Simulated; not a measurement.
# Angle-resolved view of monolayer VBrO, part 5 of 5

How far below the vacuum do the levels of monolayer VBrO lie, and where along the normal do they sit?

DFT, PBEsol+U, plane-wave PAW, default files, scalar-relativistic (the session's first sound run).

So far, ionisation potential, upper face (eV): step 3 (relaxation, PBEsol+U) 6.27; step 4 (bands by layer, PBEsol+U) 6.27; step 5 (with spin–orbit coupling, PBEsol+U spin-orbit) 6.25.

**6. Before relaxation (continued)**

From the valence-band maximum. Table of planar mean, electrostatic potential by z:

z (Å), planar mean, electrostatic potential (eV) and a bar from the least value:
```
      0.0       6.26 ##############################
      0.5       6.26 ##############################
      1.0       6.26 ##############################
      1.5       6.26 ##############################
      2.0       6.26 ##############################
      2.5       6.26 ##############################
      3.0       6.26 ##############################
      3.5       6.26 ##############################
      4.0       6.26 ##############################
      4.5       6.26 ##############################
      5.0       6.25 ##############################
      5.5       6.20 ##############################
      6.0       5.93 #############################
      6.5       4.57 ###########################
      7.0      -2.20 #############
      7.5      -7.30 ####
      8.0      -3.30 ###########
      8.5       0.44 ###################
      9.0      -3.84 ##########
      9.5      -7.11 ####
     10.0      -9.10 
     10.5      -9.08 
     11.0      -7.36 ###
     11.5      -3.98 ##########
     12.0       0.32 ##################
     12.5      -2.90 ############
     13.0      -7.34 ###
     13.5      -2.65 #############
     14.0       4.44 ##########################
     14.5       5.90 #############################
     15.0       6.19 ##############################
     15.5       6.25 ##############################
     16.0       6.26 ##############################
     16.5       6.26 ##############################
     17.0       6.26 ##############################
     17.5       6.26 ##############################
     18.0       6.26 ##############################
     18.5       6.26 ##############################
     19.0       6.26 ##############################
     19.5       6.26 ##############################
     20.0       6.26 ##############################
```

Spectra as before, but with a recipe of its own (widths, and in some runs the light), which changes peak heights and what is resolved: Gaussian 0.2 eV, Lorentzian 0.05 eV plus 0.05 times the binding energy, linear light, analyser at 0°, emission 75° from the normal, Fermi edge at 20 K; some photon energies differ too.

Levels are drawn here with a half width of 0.05 eV, so heights of A(k,E) don't compare between steps with other widths.

The two runs compared:

| quantity | this run | base run | difference |
| --- | --- | --- | --- |
| ionisation potential, upper face (eV) | 6.2613 | 6.268 | -0.00670 |
| upper vacuum level less the lowest empty level (Kohn–Sham affinity) (eV) | 4.9113 | 4.8379 | 0.0734 |
| gap on the k-mesh (eV) | 1.3895 | 1.4302 | -0.0407 |

One result that differs is the gap on the k-mesh, 1.39 eV against 1.43 eV.

**7. Spin texture**

This step: DFT, PBEsol+U, plane-wave PAW, default files, with spin-orbit coupling.

With spinors each state has a spin direction, which spin-resolved photoemission measures; a small grid round the zone centre shows its winding.

input.yaml

```yaml
crystal:
  lattice:
    - [3.38, 0.0, 0.0]
    - [0.0, 3.775, 0.0]
    - [0.0, 0.0, 20.5268]
  atoms:
    - { symbol: Br, position: [0.0, 0.5, 0.6346610766] }
    - { symbol: V, position: [0.5, 0.5, 0.54406118], spin: 2.0, spin_axis: [0, 0, 1] }
    - { symbol: O, position: [0.5, 0.0, 0.516038031] }
    - { symbol: O, position: [0.0, 0.5, 0.483961969] }
    - { symbol: V, position: [0.0, 0.0, 0.45593882], spin: 2.0, spin_axis: [0, 0, 1] }
    - { symbol: Br, position: [0.5, 0.0, 0.3653389234] }
magnetization:
  noncollinear: true
  spin_orbit: true
kpoints:
  mp_grid: { grid: [8, 8, 1] }
  band_path:
    path:
      - [-0.2151775, -0.240324, 0.0]
      - [-0.1613831, -0.240324, 0.0]
      - [-0.1075887, -0.240324, 0.0]
      - [-0.0537944, -0.240324, 0.0]
      - [0.0, -0.240324, 0.0]
      - [0.0537944, -0.240324, 0.0]
      # [... 73 more points ...]
      - [0.1613831, 0.240324, 0.0]
      - [0.2151775, 0.240324, 0.0]
    npoints: 1
scf:
  occupations: { method: fermi_dirac, width: 0.02 }
  n_extra_bands: 16
hamiltonian:
  xc: pbesol
  pseudopotentials: { kind: paw_fr }
  hubbard: [{ species: V, l: d, u_eff: 3.25 }]
output:
  forces: true
  write_potential: true
  volumetric_format: []
  fatbands: true
```

Launch:

```
$ dft run input.yaml --threads 4 --pin off --max-ram 12288MiB --backend cpu --events-out ev --progress --plain --runs-dir out
```

Numbers of over 12 decimals in the logs are rounded to 6 here.

Output:

```text
[...]
Crystal: 6 atoms, lattice volume = 261.912 Å³
Basis set: ecut = 420 eV, 5131 PW (Γ), exchange–correlation on 48×54×288 points (8 copies of the dense FFT grid, shifted against one another)
Bands: 68, of which v1, the nominal top of the filled ones, is band 52 counted from 1 (51 counted from 0)
Symmetry: 4 space group operations + 4 with time reversal
[...]
k-points: 25 of 64 (time reversal used)
Projection manifold: j_resolved (fully-relativistic pseudo-atomic orbitals)
[...]
Starting moments: Σ|m| = 4 μB on 2 of 6 sites
[...]
SCF iter   1: F=—  HF=-12367.729541 eV  |F-HF|=—  |Δ(HF+E_count)|=         —  Δρ=6.93e-2  dr2=1.49e1  dr2_m=2.93e-1  ethr=3.10e-3  |M|=4.00e0 ∫|m|=4.56e0 μB  |m|>n=1.6e-1 m-floor=1.6e-1 τ_xc=1.5e-15 mc-row=1.6e-1  β_m=1.00  ⟨swp⟩=8.3  Hψ=8796  notcnv=0  defer=23
[...]
SCF iter  22: F=-12366.620052 eV  HF=-12366.620052 eV  |F-HF|=1.95e-9  |Δ(HF+E_count)|=   1.85e-7  Δρ=2.65e-6  dr2=1.78e-8  dr2_m=5.78e-9  ethr=1.92e-10  |M|=4.00e0 ∫|m|=4.24e0 μB  |m|>n=0.0e0 m-floor=0.0e0 τ_xc=9.3e-3 mc-row=0.0e0  ⟨swp⟩=11.5  Hψ=12604  notcnv=0
SCF 1 converged in 22 iterations: F = -12366.620052 eV  dr2 = 1.78e-8
[...]
SCF converged after 22 iterations
Magnetization: |M| = 3.9970 μB,  M = (+0.0000, -0.0000, +3.9970) μB
Absolute magnetization: 4.2414 μB (∫|m|, with the PAW one-centre terms)
  site 0: m = (+0.0000, -0.0000, -0.0230) μB, |m| = 0.0230 μB  (R = 1.04 Å)
  site 1: m = (+0.0000, +0.0000, +1.5415) μB, |m| = 1.5415 μB  (R = 0.81 Å)
  site 2: m = (-0.0000, +0.0000, -0.0193) μB, |m| = 0.0193 μB  (R = 0.81 Å)
  site 3: m = (+0.0000, +0.0000, -0.0193) μB, |m| = 0.0193 μB  (R = 0.81 Å)
  site 4: m = (-0.0000, -0.0000, +1.5415) μB, |m| = 1.5415 μB  (R = 0.81 Å)
  site 5: m = (-0.0000, -0.0000, -0.0230) μB, |m| = 0.0230 μB  (R = 1.04 Å)
Free energy (F): -12366.620052 eV
[...]
Internal energy: -12366.620052 eV  (E = F + TS)
E sigma→0 (E₀):  -12366.620052 eV
Fermi energy:    -0.349152 eV
[...]
--- Hubbard shell moments (per corrected site; Tr N, ν in electrons; μ in μ_B) ---
[...]
--- Forces (eV/Å), atoms counted from 1 ---
  atom   1  Br     0.00000000     0.00000000     0.05570802
  atom   2  V      0.00000000     0.00000000     0.00807746
  atom   3  O      0.00000000     0.00000000     0.03073067
  atom   4  O      0.00000000    -0.00000000    -0.03073067
  atom   5  V      0.00000000     0.00000000    -0.00807746
  atom   6  Br     0.00000000    -0.00000000    -0.05570802
  max |Σ_I F_I| component: 6.94e-18 eV/Å
--- Band table (eV; the first three rows and the last of 25) ---
  k-point 0: bands = [... 48 lower, -2.0854, -1.9267, -1.8631, -1.4936, 1.4399, 1.7599, 1.8133, 2.2674, ... 12 higher]
  k-point 1: bands = [... 48 lower, -2.0696, -1.9024, -1.8295, -1.4380, 1.1060, 1.3248, 2.1012, 2.2679, ... 12 higher]
  k-point 2: bands = [... 48 lower, -1.9435, -1.7529, -1.5360, -1.4829, 0.7600, 1.0021, 1.9755, 2.0767, ... 12 higher]
  k-point 24: bands = [... 48 lower, -1.9738, -1.9738, -1.1356, -1.1356, 0.3739, 0.3739, 1.5829, 1.5829, ... 12 higher]
Occupation matrices written to <dir>
```

It took 6.4 min on 4 threads of AMD EPYC 7R13 (Zen 3), shared host; peak memory 3.3 GiB.

This step gave:

```yaml
free_energy: -12366.6201 eV
fermi_energy: -0.3492 eV
magnetization: 3.997 μB
absolute_magnetization: 4.241 μB
symmetry_operations: 4
gap_on_the_k_mesh: 1.424 eV
ionisation_potential_upper_face: 6.255 eV
upper_vacuum_level_less_the_lowest_empty_level_kohn_sham_affinity: 4.831 eV
ionisation_potential_lower_face: 6.255 eV
```

Band 52 along the map's middle row and column:

| kx (1/Å) | ky (1/Å) | E (eV) | <σx> | <σy> | <σz> |
| --- | --- | --- | --- | --- | --- |
| 0.00 | -0.40 | -0.42 | 0.00 | 0.00 | 0.99 |
| 0.00 | -0.30 | -0.38 | 0.00 | 0.00 | 0.99 |
| 0.00 | -0.20 | -0.39 | 0.00 | 0.00 | 0.99 |
| 0.00 | -0.10 | -0.42 | 0.00 | 0.00 | 0.99 |
| -0.40 | 0.00 | -0.02 | 0.00 | 0.00 | 1.00 |
| -0.30 | 0.00 | -0.02 | 0.00 | 0.00 | 1.00 |
| -0.20 | 0.00 | -0.12 | 0.00 | 0.00 | 1.00 |
| -0.10 | 0.00 | -0.31 | 0.00 | 0.00 | 0.99 |
| 0.00 | 0.00 | -0.44 | 0.00 | 0.00 | 0.99 |
| 0.10 | 0.00 | -0.31 | 0.00 | 0.00 | 0.99 |
| 0.20 | 0.00 | -0.12 | 0.00 | 0.00 | 1.00 |
| 0.30 | 0.00 | -0.02 | 0.00 | 0.00 | 1.00 |
| 0.40 | 0.00 | -0.02 | 0.00 | 0.00 | 1.00 |
| 0.00 | 0.10 | -0.42 | 0.00 | 0.00 | 0.99 |
| 0.00 | 0.20 | -0.39 | 0.00 | 0.00 | 0.99 |
| 0.00 | 0.30 | -0.38 | 0.00 | 0.00 | 0.99 |
| 0.00 | 0.40 | -0.42 | 0.00 | 0.00 | 0.99 |

Over the map, band 52 has a mean tangential spin of +0.00, a mean radial spin of +0.00 and a mean |σz| of 1.00, mostly out of the plane. Bands are counted by energy, so a crossing mixes characters, and in degenerate pairs only the sum is defined.

**8. Summary of results**

- ionisation potential: 6.27 eV
- electron affinity (Kohn–Sham): 4.84 eV

**Reading.** The valence top of monolayer VBrO lies 6.27 eV below the vacuum and the lowest empty level 4.84 eV without spin–orbit coupling (6.25 and 4.83 eV with it). At 21.2 eV the valence spectrum has its highest listed peaks within 10.8 eV at 0.3 eV (mixed, V 3d leading), 0.8 eV (mixed, Br 4p leading), 2.2 eV (Br 4p), 4.2 eV (O 2p) and 5.5 eV (O 2p). At 1486.7 eV the valence spectrum has its highest listed peaks within 13 eV at 0.3 eV (Br 4p), 0.9 eV (Br 4p), 2.2 eV (Br 4p) and 4.0 eV (Br 4p). The shell named is the one with most of the intensity, cross sections included, not always the one with most states there. With spin-orbit coupling on, the ionisation potential stays within 0.02 eV. With the starting positions, the ionisation potential stays within 0.02 eV. The state is magnetic, reached from one typed start. The in-plane lattice is the parent's, not this functional's own, and band edges are sensitive to such strain. Where the k-mesh misses a band edge that the path finds, ionisation potential and affinity are moved to the path's edges (step: before relaxation). The metal moments are parallel here, while many such compounds order antiferromagnetically, which changes gaps and band edges. The affinity uses the Kohn–Sham gap, which is too small, so the true affinity is lower and the true ionisation potential usually higher.

[Logs are printed without paths, hosts, clocks, repeated set-up lines and the standing remarks that a program may print on its own settings, such as how far it seeks lower states.]

[Hosts, paths, dates, database ids (printed as entryN), source tags and the programs' standing remarks are cut or masked in the printed files.]

[Maps of the electrostatic potential energy from the program leave out the sawtooth potential of an applied field or a dipole correction, so their vacuum need not be flat; work functions include it.]
